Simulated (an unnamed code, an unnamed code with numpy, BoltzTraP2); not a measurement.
**RbLuS2: polar coupling, polarons and model mobilities**

Wanted: Fröhlich constants, polaron energies and a first estimate of mobilities in RbLuS2.

Method: DFT PBEsol, scalar-relativistic, plane waves, PAW, in the unnamed code.

### 1. The starting structure

Symmetry: R-3m, No. 166, trigonal system. Conventional cell: a = 3.991 Å, b = 3.991 Å, c = 22.838 Å, α = 90.00°, β = 90.00°, γ = 120.00°. Rb has 6 S at 3.29 Å nearest. Nearest to Lu lie 6 S at 2.72 Å. Nearest to S lie 3 Lu at 2.72 Å and 3 Rb at 3.29 Å. Farther neighbours and most contacts between anions are not listed.

### 2. The cell as tabulated

The cell keeps its given size, so that the results do not carry the functional's error in volume. The ions relax in it.

The input, input.yaml:

```yaml
crystal:
  lattice:
    - [1.9955, 1.152102, 7.612667]
    - [-1.9955, 1.152102, 7.612667]
    - [0.0, -2.304205, 7.612667]
  atoms:
    - { symbol: Rb, position: [1.0, 0.0, 0.0] }
    - { symbol: Lu, position: [0.5, 0.5, 0.5] }
    - { symbol: S, position: [0.2303, 0.2303, 0.2303] }
    - { symbol: S, position: [0.7697, 0.7697, 0.7697] }
kpoints:
  mp_grid: { grid: [9, 9, 9] }
hamiltonian:
  xc: pbesol
scf:
  occupations: { method: gaussian, width: 0.02 }
output:
  forces: true
  stress: true
  eigenvalues: true
  populations: true
relax:
  adjacent_minimum: "off"
  f_tol: 0.001
  max_steps: 60
```

Started as:

```console
$ dft run input.yaml --threads 2 --pin off --max-ram 5120MiB --backend cpu --events-out ev --progress --plain --runs-dir out
```

Numbers of over 12 decimals in the logs are rounded to 6 here.

The program printed:

```text
[...]
atoms:
    - { symbol: Rb, position: [1.0, -5.551115123125783e-17, 0.0] }
    - { symbol: Lu, position: [0.5, 0.5, 0.5] }
    - { symbol: S, position: [0.229271, 0.229271, 0.229271] }
    - { symbol: S, position: [0.770729, 0.770729, 0.770729] }
--- Löwdin populations: 4 sites ---
  site symbol       q [e]
     0     Rb      8.2466
     1     Lu     24.4170
     2      S      6.5935
     3      S      6.5935
  spilling = 0.003247 (of n_electrons = 46.000000)
[key lines of the parts left out:]
SCF converged after 4 iterations
Free energy (F): -19605.665707 eV
Fermi energy:    8.117467 eV
P = ⅓ Tr σ = -1.7171 GPa (-17.171 kbar)
```

Run time: 31 s. Hardware: 2 threads of Intel Xeon Platinum 8259CL at 2.50GHz (Skylake/Cascade Lake), shared host; peak memory 0.6 GiB; 61 s of CPU time.

Step by step:

| step | energy less that of the first step (eV) | largest force component (eV/Å) |
| --- | --- | --- |
| 1 | 0.0000 | 0.1990 |
| 2 | 0.0005 | 0.2096 |
| 3 | -0.0047 | 0.0014 |
| 4 | -0.0047 | 0.0014 |
| 5 | -0.0047 | 0.0000 |

Relaxation step 2 was tried and not accepted.

Forces are held to the 12 operations that the run works with; a distortion that breaks them can't arise in this run.

The atoms that moved most (Å):

| atom | dx | dy | dz | length |
| --- | --- | --- | --- | --- |
| S4 | 0.000 | 0.000 | 0.023 | 0.023 |
| S3 | 0.000 | 0.000 | -0.023 | 0.023 |

Numbers from this step:

```
free energy                         : -19605.6657 eV
pressure                            : -1.717 GPa
energy per atom                     : -4901.4164 eV
volume per atom                     : 26.25 Å³
VBM k                               : 0, 0, 0
CBM k                               : 0.1111, -0.4444, -0.4444
gap on the ground-state mesh        : 2.228 eV
direct gap on the ground-state mesh : 2.960 eV
```

### 3. Curvature at the band edges

Central differences along 13 directions give the curvature at each extremum. Two step lengths are used, which the caption names.

The input, input.yaml:

```yaml
crystal:
  lattice:
    - [1.9954998884, 1.1521022311, 7.6126670252]
    - [-1.9954998884, 1.1521022311, 7.6126670252]
    - [0.0, -2.3042049622, 7.6126669496]
  atoms:
    - { symbol: Rb, position: [1.0, 0.0, 0.0] }
    - { symbol: Lu, position: [0.5, 0.5, 0.5] }
    - { symbol: S, position: [0.2292711957, 0.2292711957, 0.2292711957] }
    - { symbol: S, position: [0.7707288043, 0.7707288043, 0.7707288043] }
kpoints:
  mp_grid: { grid: [9, 9, 9] }
hamiltonian:
  xc: pbesol
scf:
  occupations: { method: gaussian, width: 0.01 }
  n_extra_bands: 10
output:
  eigenvalues: true
  eigenstates:
    kpoints:
      - [0.0, -0.5, -0.5]
      - [0.002540749, -0.502540749, -0.5]
      - [0.001466902, -0.498533098, -0.502933805]
      - [0.009692749, -0.490307251, -0.490307251]
      - [0.002833838, -0.500759325, -0.502074513]
      - [0.000759325, -0.502833838, -0.497925487]
      - [0.008650389, -0.494942773, -0.493146192]
      - [-0.005057227, -0.508650389, -0.506853808]
      [... 151 more points cut here ...]
checkpoint:
  read: start.run
  write: ck
  compress: false
  write_wavefunctions: false
  write_every: 100000
```

The program printed:

```text
Warning: checkpoint.read: basis.xc_grid differs: saved 2, current 1 (points along each axis for each point of the dense box; where the key is left out runs that use forces, runs that use the stress, dielectric runs by a finite field, finite-displacement phonons, runs of phonons.displacement_patterns under a GGA or a meta-GGA, phonons by method: dfpt, dielectric runs by the response, runs on support functions, runs on [...]
[...]
--- Band table (eV; the first three rows and the last of 85) ---
  k-point 0: bands = [... 19 lower, 5.2423, 6.7455, 7.0035, 7.0035, 10.0419, 10.5916, 10.6515, 10.6515, ... 6 higher]
  k-point 1: bands = [... 19 lower, 5.2893, 6.4124, 6.7610, 6.8375, 10.3591, 10.4693, 10.9281, 11.1080, ... 6 higher]
  k-point 2: bands = [... 19 lower, 5.3989, 5.4793, 6.4968, 6.6687, 10.1256, 10.9958, 11.5268, 11.7983, ... 6 higher]
  k-point 84: bands = [... 19 lower, 5.3175, 6.2814, 6.4794, 6.7776, 10.3153, 10.9632, 10.9859, 11.3798, ... 6 higher]
[key lines of the parts left out:]
SCF converged after 2 iterations
Free energy (F): -19605.665760 eV
Fermi energy:    8.117544 eV
```

Wall time 16 s (2 threads); peak memory 0.58 GiB.

Numbers from this step:

```
free energy                     : -19605.6658 eV
gap                             : 2.197 eV
least direct gap at the extrema : 2.989 eV
```

Principal masses from central differences at 0.008 and 0.03 1/Å; none where several bands meet, where no mass tensor could be fitted or where the gap at the point is too small for a parabola. Band extrema:

| band | point | k1 | k2 | k3 | valleys in the zone | degeneracy | E - E_VBM (eV) | direct gap there (eV) | m1 (m_e) | m2 (m_e) | m3 (m_e) | DOS mass of one valley (m_e) | conductivity mass (m_e) | non-parabolicity (1/eV) |
| --- | --- | --- | --- | --- | --- | --- | --- | --- | --- | --- | --- | --- | --- | --- |
| conduction | F | 0 | -0.5 | -0.5 | 3 | 1 | 2.197 | 2.989 | 0.294 | 0.496 | 1.73 | 0.632 | 0.5 | - |
| conduction | Γ | 0 | 0 | 0 | 1 | 1 | 3.038 | 3.038 | 0.27 | 0.388 | 0.388 | 0.344 | 0.338 | - |
| valence | Γ | 0 | 0 | 0 | 1 | 2 | 0 | 3.038 | - | - | - | - | - | - |

The refined gap is 2.197 eV, 31 meV under the value on the ground-state mesh, which misses an extremum. Spin–orbit coupling is left out, and with these heavy atoms it can move the edges and change the masses.

### 4. Deformation potentials

Levels of different cells share no zero. Differences between bands need none; single edges are taken against a deep semicore band.

This step: DFT PBEsol, scalar-relativistic, plane waves, PAW (unnamed code with numpy post-processing).

This step gave:

- modulus for uniform scaling (Voigt): 40.9 GPa
- conduction volume potential: 4.607 eV, from the deepest semicore band
- valence volume potential: 1.919 eV, from the deepest semicore band
- longitudinal constants: 84.9, 84.9, 79.3 GPa, along x, y and z of the run's Cartesian frame, ions relaxed
- effective acoustic potentials: 4.4, 2.43 eV, electrons and holes, as the scattering model takes them: the volume part, with a shear part where a uniaxial potential or b and d were obtained; below cubic symmetry the r.m.s. over the strain directions that were run, each counted once
- bulk modulus: 40.8 GPa
- volume deformation potential of the gap: 2.688 eV, dE_gap/dlnV
- pressure coefficient of the gap: -64.3 meV/GPa

Central differences at +-0.005; hydro per unit volume strain; mean over a degenerate set; potential at the nuclei: smooth potential under a Gaussian of 0.2 Å, mean over atoms; neither reference gives absolute potentials. Deformation, by row:

| strain | band | point | kx (Å⁻¹) | ky (Å⁻¹) | kz (Å⁻¹) | dE/d(strain), from the electrostatic potential at the nuclei (eV) | the same from the deepest semicore band (eV) | lowest branch less the mean (eV) | highest branch less the mean (eV) |
| --- | --- | --- | --- | --- | --- | --- | --- | --- | --- |
| hydro | conduction | F | 0.787 | 0.454 | -0.275 | - | 4.607 | - | - |
| hydro | valence | Γ | 0 | 0 | 0 | - | 1.919 | 0 | 0 |
| xx | conduction | F | 0.787 | 0.454 | -0.275 | - | 6.053 | - | - |
| xx | conduction | F | 0 | -0.909 | -0.275 | - | 5.095 | - | - |
| xx | valence | Γ | 0 | 0 | 0 | - | 1.86 | -2.03 | 2.03 |
| zz | conduction | F | 0.787 | 0.454 | -0.275 | - | 2.36 | - | - |
| zz | valence | Γ | 0 | 0 | 0 | - | 2.049 | 0 | 0 |

One per cent more volume, by uniform scaling, moves the gap of 2.20 eV by +27 meV.

### 5. Zone-centre phonons and dielectric response

Polar scattering is set by the two dielectric constants and the longitudinal optical modes, which linear response at the zone centre gives.

This step: DFT PBEsol, scalar-relativistic, plane waves, PAW (unnamed code).

input.yaml, the sections that differ from step 3:

```yaml
scf:
  occupations: { method: fixed }
output:
  eigenvalues: true
phonons:
  method: dfpt
  dielectric: true
  rigid_motions: translations
# crystal, kpoints, hamiltonian: as in step 3
# checkpoint: removed
```

The program printed:

```text
[...]
Crystal: 4 atoms, lattice volume = 105.010 Å³
Basis set: ecut = 420 eV, 2065 PW (Γ), exchange–correlation on 108×108×108 points (8 copies of the dense FFT grid, shifted against one another)
Bands: 28, of which v1, the nominal top of the filled ones, is band 23 counted from 1 (22 counted from 0)
Symmetry: 12 space group operations
k-points: 205 of 729 (irreducible under 2 space group operations, time reversal used)
[...]
optical modes at Γ + LO–TO along q̂ = [1.0000, 0.0000, 0.0000]:
      ω (cm⁻¹)  modes    IR ((D/Å)²/amu)
[...]
optical modes at Γ + LO–TO along q̂ = [0.0000, 1.0000, 0.0000]:
      ω (cm⁻¹)  modes    IR ((D/Å)²/amu)
[...]
optical modes at Γ + LO–TO along q̂ = [0.0000, 0.0000, 1.0000]:
      ω (cm⁻¹)  modes    IR ((D/Å)²/amu)
[...]
165.09      2            25.6812
        208.47      2             0.0000
        268.51      1             0.0000
        277.39      1             5.6901
[key lines of the parts left out:]
SCF converged after 10 iterations
Free energy (F): -19605.665707 eV
Fermi energy:    7.003554 eV
```

The job ended after 10 min (2 threads; peak memory 2.8 GiB; 20 min of CPU time).

This step gave:

```yaml
free_energy: -19605.6657 eV
point_group: -3m
```

ε∞:

```
5.43 0.00 0.00
0.00 5.43 0.00
0.00 0.00 4.30
```

ε₀ (ions relaxed, fixed cell):

```
15.00  0.00  0.00
 0.00 15.00  0.00
 0.00  0.00  8.81
```

Born charge (rows field, columns displacement) (e), principal values of the symmetric part by kind of site:

| atom | atoms with these values | low | middle | high | mean |
| --- | --- | --- | --- | --- | --- |
| Rb1 | 1 | 1.03 | 1.03 | 1.93 | 1.33 |
| Lu2 | 1 | 1.74 | 4.27 | 4.27 | 3.43 |
| S3 | 2 | -2.65 | -2.65 | -1.84 | -2.38 |

In full for Rb1:

```
1.03 0.00 0.00
0.00 1.03 0.00
0.00 0.00 1.93
```

Transverse modes. Lines of the infrared spectrum (strongest = 100):

| position (cm⁻¹) | label | IR intensity ((D/A)^2/amu), degenerate modes summed, relative |
| --- | --- | --- |
| 65 | Eu | 0.0 |
| 110 | A2u | 6.2 |
| 165 | Eu | 100 |
| 208 | Eg | 0.0 |
| 228 | A2u | 18 |
| 268 | A1g | 0.0 |

No LO-TO term; unit eigenvectors of the mass-weighted matrix. Modes at Γ, with each element's share of the kinetic energy:

| mode | frequency (cm⁻¹) | symmetry | Rb % | Lu % | S % |
| --- | --- | --- | --- | --- | --- |
| 1 | 0.0 | - | 26 | 54 | 20 |
| 2 | 0.0 | - | 26 | 54 | 20 |
| 3 | 0.0 | - | 26 | 54 | 20 |
| 4 | 65.4 | Eu | 72 | 27 | 1 |
| 5 | 65.4 | Eu | 72 | 27 | 1 |
| 6 | 109.5 | A2u | 74 | 17 | 9 |
| 7 | 165.1 | Eu | 2 | 19 | 79 |
| 8 | 165.1 | Eu | 2 | 19 | 79 |
| 9 | 208.5 | Eg | 0 | 0 | 100 |
| 10 | 208.5 | Eg | 0 | 0 | 100 |
| 11 | 228.0 | A2u | 0 | 29 | 71 |
| 12 | 268.5 | A1g | 0 | 0 | 100 |

Displacements in mode 4 (65.4 cm⁻¹), the largest set to 1:
```
Rb1  0.00  1.00  0.00
Lu2  0.00 -0.43  0.00
S3   0.00 -0.16  0.00
S4   0.00 -0.16  0.00
```

Displacements in mode 12 (268.5 cm⁻¹), the largest set to 1:
```
Rb1  0.00  0.00  0.00
Lu2  0.00  0.00  0.00
S3   0.00  0.00 -1.00
S4   0.00  0.00  1.00
```

The ions raise the dielectric constant from 5.05 to 12.9, as means over the axes. At Γ itself the modes leave out the LO-TO term; with it the longitudinal polar modes lie above their transverse partners.

### 6. Polaron and mobility models

The masses and dielectric data now enter closed formulas: Feynman's polaron for polar coupling, and, with the potentials and the stiffness, relaxation times for acoustic, polar and impurity scattering.

This step: DFT PBEsol, scalar-relativistic, plane waves, PAW (unnamed code with numpy post-processing).

This step gave:

* electron hydrogenic level: 40.6 meV, effective-mass donor or acceptor, conductivity mass and static constant
* electron bohr radius: 13.7 Å
* Fröhlich estimate of the gap shift: -145.1 meV, zero-point, weak-coupling estimate

Parabolic valleys; elastic rates added, polar scattering with in-scattering (Rode's ladder). Electrons at 300 K, model:

| n = N_ionised (cm^-3) | mobility (cm²/Vs) | \|S\| (uV/K) | conductivity (S/cm) | power factor (uW/cm K²) |
| --- | --- | --- | --- | --- |
| 1.00e15 | 42.9 | 1095 | 0.00687 | 0.00824 |
| 1.00e16 | 42.7 | 897 | 0.0685 | 0.055 |
| 1.00e17 | 41.8 | 700 | 0.671 | 0.329 |
| 1.00e18 | 38.5 | 508 | 6.17 | 1.59 |
| 1.00e19 | 33.5 | 321 | 53.8 | 5.53 |
| 1.00e20 | 31.7 | 150 | 508 | 11.5 |

Parabolic valleys; elastic rates added, polar scattering with in-scattering (Rode's ladder). Holes at 300 K, model:

| n = N_ionised (cm^-3) | mobility (cm²/Vs) | \|S\| (uV/K) | conductivity (S/cm) | power factor (uW/cm K²) |
| --- | --- | --- | --- | --- |
| 1.00e15 | 21.6 | 1122 | 0.00347 | 0.00436 |
| 1.00e16 | 21.6 | 924 | 0.0346 | 0.0295 |
| 1.00e17 | 21.3 | 727 | 0.341 | 0.18 |
| 1.00e18 | 19.9 | 534 | 3.19 | 0.908 |
| 1.00e19 | 17.3 | 347 | 27.7 | 3.33 |
| 1.00e20 | 15.9 | 172 | 254 | 7.53 |

Isotropic Froehlich model, one effective LO mode; binding, v, w, mass and radius near 0 K, while the mobility takes v and w at 300 K. Polarons, by row:

| carrier | Froehlich alpha | alpha hw (meV) | Feynman binding energy (meV) | v | w | model mass v²/w² (band masses) | radius (Å) | Hellwarth mobility at 300 K (cm²/Vs) |
| --- | --- | --- | --- | --- | --- | --- | --- | --- |
| electron | 1.96 | 63.9 | 66 | 3.19 | 2.68 | 1.42 | 24.2 | 25.6 |
| hole | 2.49 | 81.2 | 84.5 | 3.28 | 2.59 | 1.6 | 16.7 | 11.2 |

300 K, model. Table of mobility by carriers; values in cm²/Vs:

| carriers (cm^-3) | electron, mobility | hole, mobility |
| --- | --- | --- |
| 1.0e15 | 42.9 | 21.6 |
| 1.0e16 | 42.7 | 21.6 |
| 1.0e17 | 41.8 | 21.3 |
| 1.0e18 | 38.5 | 19.9 |
| 1.0e19 | 33.5 | 17.3 |
| 1.0e20 | 31.7 | 15.9 |

Models at n = N_ionised = 1e16 cm^-3; no intervalley or optical deformation scattering. The electron mobility by temperature; values in cm²/Vs:

| temperature (K) | Hellwarth polaron | acoustic | polar optical | impurity | total |
| --- | --- | --- | --- | --- | --- |
| 100 | 170 | 5420 | 863 | 14400 | 643 |
| 150 | 64 | 2950 | 206 | 23300 | 184 |
| 200 | 40.2 | 1920 | 95.9 | 33200 | 89.5 |
| 300 | 25.6 | 1040 | 44.9 | 54900 | 42.7 |
| 400 | 20.4 | 678 | 31.5 | 79000 | 29.9 |
| 500 | 17.7 | 485 | 25.7 | 1.0e5 | 24.2 |
| 700 | 14.7 | 293 | 20.4 | 1.6e5 | 18.7 |

Models at n = N_ionised = 1e16 cm^-3; no intervalley or optical deformation scattering. Hole mobility against temperature; values in cm²/Vs:

| temperature (K) | Hellwarth polaron | acoustic | polar optical | impurity | total |
| --- | --- | --- | --- | --- | --- |
| 100 | 73.2 | 5430 | 426 | 10600 | 355 |
| 150 | 27.5 | 2960 | 101 | 17400 | 95.3 |
| 200 | 17.4 | 1920 | 47.3 | 24800 | 45.6 |
| 300 | 11.2 | 1050 | 22.1 | 41300 | 21.6 |
| 400 | 9.04 | 679 | 15.5 | 59700 | 15.1 |
| 500 | 7.9 | 486 | 12.7 | 79600 | 12.3 |
| 700 | 6.66 | 293 | 10 | 1.2e5 | 9.61 |

Formulas: α = (e²/4πε₀ħ)(1/ε∞ − 1/ε₀)√(m/2ħω) with the density-of-states mass of one valley; Feynman's variational v and w at temperature (Ōsaka), with Hellwarth's mobility on the conductivity mass; acoustic rate ∝ D² kT g(E)/C; Brooks–Herring impurities; elastic rates added at each energy, and the polar term solved with its in-scattering on Rode's ladder of energies E ± ħω; hydrogenic level 13.6 eV · m/ε₀² on the conductivity mass. The relaxation-time rows were computed again from the same inputs, since a first pass had left out the in-scattering and read low.

The models took:

| Property | Result |
| --- | --- |
| masses from | DFT PBEsol, scalar-relativistic, plane waves, PAW  |
| coupling from | DFT PBEsol, scalar-relativistic, plane waves, PAW  |
| ε∞ | 5.051  |
| ε static | 12.94  |
| LO energy | 32.61 meV, effective (Hellwarth-Biaggio B) |
| longitudinal modulus | 83.1 GPa |
| potential reference | deepest semicore band  |
| electron DOS mass | 0.632 m_e, one valley and band |
| electron conductivity mass | 0.5 m_e |
| electron valleys or bands | 3  |
| electron deformation potential | 4.4 eV (0.5 at least) |
| hole DOS mass | 1.02 m_e, one valley and band |
| hole conductivity mass | 0.798 m_e |
| hole valleys or bands | 2  |
| hole deformation potential | 2.43 eV (0.5 at least) |

### 7. What came out

| Item | Value |
| --- | --- |
| electron polaron | α = 1.96, binding 66 meV, Hellwarth mobility (polar modes) 25.6 cm²/Vs at 300 K |
| hole polaron | α = 2.49, binding 84.5 meV, Hellwarth mobility (polar modes) 11.2 cm²/Vs at 300 K |
| electron mobility, model, 300 K, 1e17 cm⁻³ | 41.8 cm²/Vs |
| hole mobility, model, 300 K, 1e17 cm⁻³ | 21.3 cm²/Vs |
| electron hydrogenic level | 40.6 meV, effective-mass donor or acceptor, conductivity mass and static constant |
| electron bohr radius | 13.7 Å |
| Fröhlich estimate of the gap shift | -145.1 meV, zero-point, weak-coupling estimate |

**Reading.** The relaxation-time mobilities include in-scattering, computed again from the inputs after a first pass without it. Both carriers couple with intermediate strength, and form large polarons of raised mass. The continuum model cannot tell whether a carrier traps itself on a few atoms, as holes do in many halides and oxides. Two models stand side by side: the polaron model dresses the carrier and counts polar modes alone, while the relaxation-time model keeps the bare mass and adds acoustic and impurity scattering, so their mobilities need not agree. Hellwarth's formula also reads low where kT is well under the phonon energy, by about 3kT/2ħω. For electrons at 300 K and 1e16 cm⁻³ the polar optical scattering limits the model's mobility. For holes at 300 K and 1e16 cm⁻³ the polar optical scattering limits the model's mobility. The masses differ strongly by direction, which one averaged mobility hides. These are closed-form models on parabolic, isotropic bands, good for trends. They leave out intervalley, optical deformation and piezoelectric scattering, so where polar coupling is weak the mobilities can be several times too high, for holes up to ten times. Semilocal functionals usually give gaps that are too small, and light masses that are too light along with them. Spin–orbit coupling is left out, which can shift and split bands of the heavier elements. The cell is held at the given size, where this functional leaves a pressure of -1.7 GPa; gaps, masses and elastic constants belong to that cell.

[Launcher and loader lines and one remark on files are left out of these logs.]

[Logs are printed without paths, hosts, clocks, repeated set-up lines and the standing remarks that a program may print on its own settings, such as how far it seeks lower states.]

[Hosts, paths, dates, database ids (printed as entryN), source tags and the programs' standing remarks are cut or masked in the printed files.]
